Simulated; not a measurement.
# Sc_Mg (+1) in a 56-atom cell of MgSc2S4 (Fd-3m)

One charge state (+1) of a antisite in MgSc2S4 (Fd-3m), run in a cell of 56 host atoms with 1 Mg taken out and 1 Sc put in.

Method: plane-wave PAW DFT, PBEsol and LDA; relaxation and single points of a defect supercell at fixed charge in a uniform background.

## 1. The starting structure

The cell holds 56 atoms: 7 Mg, 17 Sc and 32 S. Cell: a = 10.581 Å, b = 10.581 Å, c = 10.581 Å, α = 90.0°, β = 90.0°, γ = 90.0°. It derives from MgSc2S4 (space group Fd-3m). Nearest the centre at fractional (0.250, 0.750, 0.750): Sc6 at 0.00 Å, S26 at 2.44 Å, S42 at 2.44 Å, S38 at 2.44 Å, S54 at 2.44 Å, Sc24 at 4.39 Å, Sc13 at 4.39 Å, Sc12 at 4.39 Å. The cell carries charge +1.

Screening for the image-charge correction: ε∞ = 6.61, ε0 = 15.67, from a response run on this crystal (DFPT, PBEsol) at that run's own cell.

The cell's shortest repeat is 10.6 Å.

## 2. Geometry, PBEsol

Random displacements of about 0.05 Å break the site symmetry at the start, so that the relaxation can reach a distorted minimum if there is one. Forces are taken at one point at (¼, ¼, ¼). The cell holds 1 electron fewer than the neutral one, with a uniform background that keeps it neutral on the whole.

Contents of qp1.relax/input.yaml:

```yaml
crystal:
  lattice:
    - [10.58071308, 0.0, 0.0]
    - [0.0, 10.58071308, 0.0]
    - [0.0, 0.0, 10.58071308]
  atoms:
    - { symbol: Mg, position: [0.0, 0.0, 0.0] }
    - { symbol: Mg, position: [0.0, 0.5, 0.5] }
    - { symbol: Mg, position: [0.5, 0.0, 0.5] }
    - { symbol: Mg, position: [0.5, 0.5, 0.0] }
    - { symbol: Mg, position: [0.25, 0.25, 0.25] }
    - { symbol: Sc, position: [0.25, 0.75, 0.75] }
    - { symbol: Mg, position: [0.75, 0.25, 0.75] }
    - { symbol: Mg, position: [0.75, 0.75, 0.25] }
    - { symbol: Sc, position: [0.125, 0.125, 0.625] }
    - { symbol: Sc, position: [0.125, 0.625, 0.125] }
    - { symbol: Sc, position: [0.625, 0.125, 0.125] }
    - { symbol: Sc, position: [0.625, 0.625, 0.625] }
    - { symbol: Sc, position: [0.375, 0.375, 0.625] }
    - { symbol: Sc, position: [0.375, 0.875, 0.125] }
    - { symbol: Sc, position: [0.875, 0.375, 0.125] }
    - { symbol: Sc, position: [0.875, 0.875, 0.625] }
    - { symbol: Sc, position: [0.375, 0.125, 0.875] }
    - { symbol: Sc, position: [0.375, 0.625, 0.375] }
    - { symbol: Sc, position: [0.875, 0.125, 0.375] }
    - { symbol: Sc, position: [0.875, 0.625, 0.875] }
    - { symbol: Sc, position: [0.125, 0.375, 0.875] }
    - { symbol: Sc, position: [0.125, 0.875, 0.375] }
    - { symbol: Sc, position: [0.625, 0.375, 0.375] }
    - { symbol: Sc, position: [0.625, 0.875, 0.875] }
    - { symbol: S, position: [0.38308278, 0.11691722, 0.11691722] }
    - { symbol: S, position: [0.38308278, 0.61691722, 0.61691722] }
    - { symbol: S, position: [0.88308278, 0.11691722, 0.61691722] }
    - { symbol: S, position: [0.88308278, 0.61691722, 0.11691722] }
    - { symbol: S, position: [0.36691722, 0.36691722, 0.86691722] }
    - { symbol: S, position: [0.36691722, 0.86691722, 0.36691722] }
    - { symbol: S, position: [0.86691722, 0.36691722, 0.36691722] }
    - { symbol: S, position: [0.86691722, 0.86691722, 0.86691722] }
    - { symbol: S, position: [0.36691722, 0.13308278, 0.63308278] }
    - { symbol: S, position: [0.36691722, 0.63308278, 0.13308278] }
    - { symbol: S, position: [0.86691722, 0.13308278, 0.13308278] }
    - { symbol: S, position: [0.86691722, 0.63308278, 0.63308278] }
    - { symbol: S, position: [0.11691722, 0.11691722, 0.38308278] }
    - { symbol: S, position: [0.11691722, 0.61691722, 0.88308278] }
    - { symbol: S, position: [0.61691722, 0.11691722, 0.88308278] }
    - { symbol: S, position: [0.61691722, 0.61691722, 0.38308278] }
    - { symbol: S, position: [0.38308278, 0.38308278, 0.38308278] }
    - { symbol: S, position: [0.38308278, 0.88308278, 0.88308278] }
    - { symbol: S, position: [0.88308278, 0.38308278, 0.88308278] }
    - { symbol: S, position: [0.88308278, 0.88308278, 0.38308278] }
    - { symbol: S, position: [0.13308278, 0.36691722, 0.63308278] }
    - { symbol: S, position: [0.13308278, 0.86691722, 0.13308278] }
    - { symbol: S, position: [0.63308278, 0.36691722, 0.13308278] }
    - { symbol: S, position: [0.63308278, 0.86691722, 0.63308278] }
    - { symbol: S, position: [0.13308278, 0.13308278, 0.86691722] }
    - { symbol: S, position: [0.13308278, 0.63308278, 0.36691722] }
    - { symbol: S, position: [0.63308278, 0.13308278, 0.36691722] }
    - { symbol: S, position: [0.63308278, 0.63308278, 0.86691722] }
    - { symbol: S, position: [0.11691722, 0.38308278, 0.11691722] }
    - { symbol: S, position: [0.11691722, 0.88308278, 0.61691722] }
    - { symbol: S, position: [0.61691722, 0.38308278, 0.61691722] }
    - { symbol: S, position: [0.61691722, 0.88308278, 0.11691722] }
  host:
    repeats: [1, 1, 1]
    atoms:
      - { symbol: Mg, position: [0.0, 0.0, 0.0] }
      - { symbol: Mg, position: [0.0, 0.5, 0.5] }
      # ... 54 more atoms of the perfect host
total_charge: 1
basis:
  ecutwfc: 420
  xc_grid: 2
hamiltonian:
  xc: pbesol
kpoints:
  mp_grid: { grid: [1, 1, 1], shift: [0.25, 0.25, 0.25] }
scf:
  occupations: { method: fixed }
  max_iter: 60
output:
  forces: true
  charged_corrections:
    epsilon: 6.61
    static_epsilon: 15.67
    defect_position: [0.25, 0.75, 0.75]
relax:
  f_tol: 0.02
  max_steps: 80
  random_displacement: { amplitude: 0.05, seed: 1593 }
checkpoint:
  write: "../qp1.relax.run"
  compress: false
  write_wavefunctions: true
  write_every: 100000
```

The run is started by

```console
> dft run input.yaml --threads 4 --pin off --max-ram 7536MiB --backend cpu --events-out ev --progress --plain --runs-dir out
```

Numbers of over 12 decimals in the logs are rounded to 6 here.

What it wrote:

```text
[... repeated set-up lines and file paths are left out, and long positions are rounded to six places ...]
Engine: dft, aarch64-unknown-linux-gnu
Pseudopotentials: kind: paw
Pseudopotential: Mg, paw, valence charge 10, recommended cutoff 420 eV (normal), Mg.paw
Pseudopotential: Sc, paw, valence charge 11, recommended cutoff 420 eV (normal), Sc.paw
Pseudopotential: S, paw, valence charge 6, recommended cutoff 420 eV (normal), S.paw
Functional definition: PBEsol
  exchange = pbesol_x
  correlation = pbesol_c
Crystal: 56 atoms, lattice volume = 1184.527 Å³
Basis set: ecut = 420 eV, 23031 PW (Γ), exchange–correlation on 144×144×144 points (8 copies of the dense FFT grid, shifted against one another)
Bands: 280, of which v1, the nominal top of the filled ones, is band 224 counted from 1 (223 counted from 0)
Symmetry: 1 space group operations
k-points: 1
Non-local potential: Mg, projectors of the file, l = 0: 3, l = 1: 2, l = 2: 1
Non-local potential: Sc, projectors of the file, l = 0: 3, l = 1: 2, l = 2: 3, l = 3: 1
Non-local potential: S, projectors of the file, l = 0: 2, l = 1: 2, l = 2: 2
PAW form: soft (Blöchl's): semilocal exchange-correlation on the pseudo side does not see the compensation charge
PAW frozen core: Mg, regenerated for the run's functional, and the local potential with it (the file was generated under x = pbe(κ = 0.804, μ = 0.219515), c = pbe(β = 0.066725))
PAW frozen core: Sc, regenerated for the run's functional, and the local potential with it (the file was generated under x = pbe(κ = 0.804, μ = 0.219515), c = pbe(β = 0.066725))
PAW frozen core: S, regenerated for the run's functional, and the local potential with it (the file was generated under x = pbe(κ = 0.804, μ = 0.219515), c = pbe(β = 0.066725))
PAW one-centre angular grid: Mg, 110 points (default); XC on 64 Gauss nodes
PAW one-centre angular grid: Sc, 590 points (default); XC on 64 Gauss nodes
PAW one-centre angular grid: S, 110 points (default); XC on 64 Gauss nodes
Initial density: superposition of atomic densities (neutral atoms scaled as one to the charged cell's electrons: chi_scale 0, normalization atom), corrected by the library's trained network
Initial wavefunctions: pseudopotential atomic-orbital guess
Functional: x = pbesol(κ = 0.804, μ = 0.123457), c = pbesol(β = 0.046)
SCF iter   1: F=—  HF=-77704.011769 eV  |F-HF|=—  |Δ(HF+E_count)|=         —  Δρ=6.05e-3  dr2=8.88e-1  ethr=1.77e-3  ⟨swp⟩=5.0  Hψ=892  notcnv=0  defer=52
preconditioner: auto → Resta (q_TF=auto, 2.320 Å⁻¹)  ε∞=6.6  [insulator: Δε(μ)=1.799 eV  Ē_g=7.325 eV  n_scr=250 (ndim 8)  ℏωp=17.3 eV  f_vac=0.020  ε∞_Penn≈6.6]
SCF iter   2: F=—  HF=-77703.819761 eV  |F-HF|=—  |Δ(HF+E_count)|=   1.92e-1  Δρ=1.84e-3  dr2=4.37e-2  ethr=1.98e-4  ⟨swp⟩=2.0  Hψ=393  notcnv=0  defer=54
SCF iter   3: F=—  HF=-77703.813601 eV  |F-HF|=—  |Δ(HF+E_count)|=   6.16e-3  Δρ=9.17e-4  dr2=1.16e-2  ethr=9.77e-6  ⟨swp⟩=2.0  Hψ=330  notcnv=0  defer=54
SCF iter   4: F=—  HF=-77703.812214 eV  |F-HF|=—  |Δ(HF+E_count)|=   1.39e-3  Δρ=1.72e-4  dr2=3.84e-4  ethr=2.60e-6  ⟨swp⟩=2.0  Hψ=377  notcnv=0  defer=54
SCF iter   5: F=—  HF=-77703.812769 eV  |F-HF|=—  |Δ(HF+E_count)|=   5.55e-4  Δρ=6.56e-5  dr2=8.90e-5  ethr=8.57e-8  ⟨swp⟩=2.0  Hψ=498  notcnv=0  defer=54
SCF iter   6: F=-77703.812762 eV  HF=-77703.812760 eV  |F-HF|=1.77e-6  |Δ(HF+E_count)|=   8.94e-6  Δρ=1.97e-5  dr2=5.89e-6  ethr=2.23e-9  ⟨swp⟩=3.0  Hψ=970  notcnv=0
SCF 1 converged in 6 iterations: F = -77703.812762 eV  dr2 = 5.89e-6
  greatest PAW one-centre occupation: 1.000 electrons in one spin orbital (limit 2), on the Mg atom at site 1 (counted from 0), in its partial waves of l = 0
relax step   1: F+E_penalty+E_count = -77703.81276177 eV  Δ(F+E_penalty+E_count) = +0.000e0 eV  max|allowed force component| = 1.088e0 eV/Å  Δτ_max = 0.0000 Å  (6 SCF iters, dr2 threshold 1.00e-5 eV, accepted)
[... the SCF cycles and remarks between the steps are left out from here to the last step ...]
relax step   2: F+E_penalty+E_count = -77704.42789007 eV  Δ(F+E_penalty+E_count) = -6.151e-1 eV  max|allowed force component| = 3.393e-1 eV/Å  Δτ_max = 0.1122 Å  (6 SCF iters, dr2 threshold 7.39e-5 eV, accepted)
relax step   3: F+E_penalty+E_count = -77704.55486305 eV  Δ(F+E_penalty+E_count) = -1.270e-1 eV  max|allowed force component| = 5.050e-2 eV/Å  Δτ_max = 0.0664 Å  (6 SCF iters, dr2 threshold 7.19e-6 eV, accepted)
relax step   4: F+E_penalty+E_count = -77704.55364954 eV  Δ(F+E_penalty+E_count) = +1.214e-3 eV  max|allowed force component| = 1.161e-1 eV/Å  Δτ_max = 0.0384 Å  (7 SCF iters, rejected (line search))
SCF iter   1: F=—  HF=-77704.557028 eV  |F-HF|=—  |Δ(HF+E_count)|=         —  Δρ=6.52e-4  dr2=3.24e-3  ethr=1.06e-5  ⟨swp⟩=5.0  Hψ=567  notcnv=0  defer=53
SCF iter   2: F=—  HF=-77704.556666 eV  |F-HF|=—  |Δ(HF+E_count)|=   3.62e-4  Δρ=3.31e-4  dr2=6.31e-4  ethr=7.22e-7  ⟨swp⟩=2.0  Hψ=438  notcnv=0  defer=54
SCF iter   3: F=—  HF=-77704.556708 eV  |F-HF|=—  |Δ(HF+E_count)|=   4.22e-5  Δρ=7.55e-5  dr2=7.62e-5  ethr=1.41e-7  ⟨swp⟩=2.0  Hψ=447  notcnv=0  defer=52
SCF iter   4: F=—  HF=-77704.556331 eV  |F-HF|=—  |Δ(HF+E_count)|=   3.78e-4  Δρ=2.44e-5  dr2=1.23e-5  ethr=1.70e-8  ⟨swp⟩=2.0  Hψ=447  notcnv=0  defer=50
SCF iter   5: F=—  HF=-77704.556335 eV  |F-HF|=—  |Δ(HF+E_count)|=   3.69e-6  Δρ=8.13e-6  dr2=1.78e-6  ethr=2.74e-9  ⟨swp⟩=2.0  Hψ=447  notcnv=0  defer=50
SCF iter   6: F=—  HF=-77704.556335 eV  |F-HF|=—  |Δ(HF+E_count)|=   6.38e-7  Δρ=3.65e-6  dr2=3.20e-7  ethr=3.96e-10  ⟨swp⟩=2.0  Hψ=409  notcnv=0  defer=50
SCF iter   7: F=-77704.556335 eV  HF=-77704.556335 eV  |F-HF|=1.76e-9  |Δ(HF+E_count)|=   7.64e-8  Δρ=1.28e-6  dr2=3.34e-8  ethr=2.23e-11  ⟨swp⟩=4.0  Hψ=911  notcnv=0
SCF 5 converged in 7 iterations: F = -77704.556335 eV  dr2 = 3.34e-8
relax step   5: F+E_penalty+E_count = -77704.55633533 eV  Δ(F+E_penalty+E_count) = -1.472e-3 eV  max|allowed force component| = 6.180e-3 eV/Å  Δτ_max = 0.0100 Å  (7 SCF iters, accepted)
NSCF: frozen V_eff on 1 k-points
the band table was solved once a step of the walk had ended and its energy, with any forces and stress, was formed, with the checks that follow a solve (1208 applications of the Hamiltonian). They found nothing against the state; [...]
SCF converged after 7 iterations
Free energy (F): -77704.556335 eV
Harris-Foulkes:  -77704.556335 eV  (|F-HF|=1.76e-9)
Internal energy: -77704.556335 eV  (E = F + TS)
E sigma→0 (E₀):  -77704.556335 eV
Fermi energy:    5.851195 eV
--- Per-component energies (eV) ---
  E_band       = -5644.666858
  E_kinetic    = 8416.333470
  E_local      = -32631.017772  (includes V_loc(G=0)·N_el)
  E_nonlocal   = 2957.714940
  E_hartree    = 11592.430106
  E_xc         = -5064.771997
  E_vxc        = -5282.705707  (∫ρ·V_xc dr)
  E_paw        = -36490.025167  (= ΣΔE_a)
  E_vpaw       = -2289.852508  (= ΣTr[D̂ρ^β])
  E_aug_tail   = 0.000205  (compensation charges beyond the density's cutoff)
  E_ewald      = -26489.807959
  E_core_change = 4.587839  (= ΣΔE_core)
  E_smearing   = -0.000000  (= −TS)
  E_closure    = 0.000000  (closes the sum)
  E_deformation_potential = 13.645522  (in the stress; not in F)
  Σ components = -77704.556335   (vs F -77704.556335, Δ=0.00e0)
--- Forces (eV/Å), atoms counted from 1 ---
  atom   1  Mg    -0.00105576    -0.00159148    -0.00118370
  atom   2  Mg     0.00003234     0.00175274    -0.00192267
  [... 3 atoms left out ...]
  atom   6  Sc     0.00232608     0.00294385     0.00054126
  [... 5 atoms left out ...]
  atom  12  Sc     0.00048209    -0.00007054    -0.00115671
  atom  13  Sc    -0.00151189     0.00285488     0.00118203
  atom  14  Sc     0.00187641     0.00133253     0.00289089
  [... 3 atoms left out ...]
  atom  18  Sc     0.00049273    -0.00175593    -0.00157537
  [... 2 atoms left out ...]
  atom  21  Sc    -0.00114146     0.00225207     0.00042570
  [... 4 atoms left out ...]
  atom  26  S     -0.00017057    -0.00435424    -0.00181291
  [... 11 atoms left out ...]
  atom  38  S     -0.00523372    -0.00511176     0.00440686
  [... 3 atoms left out ...]
  atom  42  S      0.00076451    -0.00144218     0.00029436
  [... 11 atoms left out ...]
  atom  54  S     -0.00370177    -0.00001658    -0.00171817
  [... 2 atoms left out ...]
  max |Σ_I F_I| component: 4.01e-5 eV/Å
--- Charged-cell corrections in eV (Makov–Payne, q = +1.000 e, ε = 15.670) ---
  F (periodic)     = -77704.556335  (uncorrected; the corrections below are reported, never added to it)
  E_corr1          = +0.123209  (monopole, q²α_M/2εL)
  F Makov-Payne    = -77704.433126  (F + E_corr1; no measured alignment; for a localised charge, not one spread in a band: unchecked)
  no potential alignment in this run, which stands beside a crystal: run the host's input off dft write-host-input, and read the two finished runs by dft place-levels (neither reads a slab, a wire or a sheet, whose cell leaves a vacuum)
--- Band table (eV) ---
  k-point 0: bands = ["-68.3047", "-68.3040", "-68.3038", "-68.3015", [... 272 left out ...] "9.7460", "10.1130", "10.1460", "10.1460"]
--- Relaxed structure (5 steps of the walk, 4 accepted, 0 SCFs on fresh bases) ---
  F+E_penalty+E_count = -77704.55633533 eV   max|allowed force component| = 6.180e-3 eV/Å
  atoms:
    - { symbol: Mg, position: [-0.000211, 0.001043, 0.000563] }
    - { symbol: Mg, position: [-0.000397, 0.498907, 0.498552] }
    [... 3 atoms left out ...]
    - { symbol: Sc, position: [0.250053, 0.749393, 0.748903] }
    [... 5 atoms left out ...]
    - { symbol: Sc, position: [0.629654, 0.624627, 0.624209] }
    - { symbol: Sc, position: [0.376590, 0.371557, 0.624040] }
    - { symbol: Sc, position: [0.376206, 0.875636, 0.127954] }
    [... 3 atoms left out ...]
    - { symbol: Sc, position: [0.376485, 0.624626, 0.371184] }
    [... 2 atoms left out ...]
    - { symbol: Sc, position: [0.125302, 0.371581, 0.875374] }
    [... 4 atoms left out ...]
    - { symbol: S, position: [0.384071, 0.617759, 0.617278] }
    [... 11 atoms left out ...]
    - { symbol: S, position: [0.118461, 0.617752, 0.882880] }
    [... 3 atoms left out ...]
    - { symbol: S, position: [0.382836, 0.882213, 0.881755] }
    [... 11 atoms left out ...]
    - { symbol: S, position: [0.118402, 0.883405, 0.617277] }
    [... 2 atoms left out ...]
```

It took 58 s on 4 threads of Arm Neoverse V2, shared host; peak memory 2.1 GiB; 3.7 min of CPU time.

Step by step:

| step | energy less that of the first step (eV) | largest force component (eV/Å) |
| --- | --- | --- |
| 1 | 0.0000 | 1.0875 |
| 2 | -0.6151 | 0.3393 |
| 3 | -0.7421 | 0.0505 |
| 4 | -0.7409 | 0.1161 |
| 5 | -0.7436 | 0.0062 |

Relaxation step 4 was tried and not accepted.

The atoms that moved most (Å, from the sites as typed, ahead of the random displacement, the mean shift of all atoms taken out):

```
atom      dx      dy      dz  length
Sc10  -0.005  -0.005   0.041   0.042
 Sc9  -0.005   0.041  -0.005   0.042
Sc12   0.041  -0.005  -0.005   0.042
Sc13   0.009  -0.038  -0.007   0.039
Sc16  -0.038   0.008  -0.006   0.039
Sc21  -0.005  -0.037   0.007   0.039
Sc22  -0.007   0.008  -0.037   0.038
Sc20  -0.037  -0.006   0.007   0.038
```

The largest force component ends at 0.0062 eV/Å, within the tolerance of 0.02 eV/Å. The energy fell by 0.74 eV, counted from the randomly displaced start.

Neighbours of Sc6 at the end:

| atom | distance (Å) |
| --- | --- |
| S38 | 2.427 |
| S26 | 2.427 |
| S54 | 2.427 |
| S42 | 2.434 |
| S36 | 4.385 |
| S45 | 4.385 |
| S50 | 4.385 |
| S30 | 4.399 |
| S29 | 4.399 |
| S32 | 4.399 |
| S48 | 4.411 |
| S49 | 4.411 |
| S33 | 4.411 |
| S34 | 4.411 |
| S46 | 4.411 |
| S52 | 4.411 |

(Continued in part 2 of 2.)

[Logs are printed without paths, hosts, clocks, repeated set-up lines and the standing remarks that a program may print on its own settings, such as how far it seeks lower states.]

[Hosts, paths, dates, database ids (printed as entryN), source tags and the programs' standing remarks are cut or masked in the printed files.]

[A defect's name tells the site on which it was built; relaxed atoms can leave that site.]

[For some hosts the program warned that the k-mesh of the response run may be too coarse for force constants and the static dielectric constant; such warnings are not shown here.]
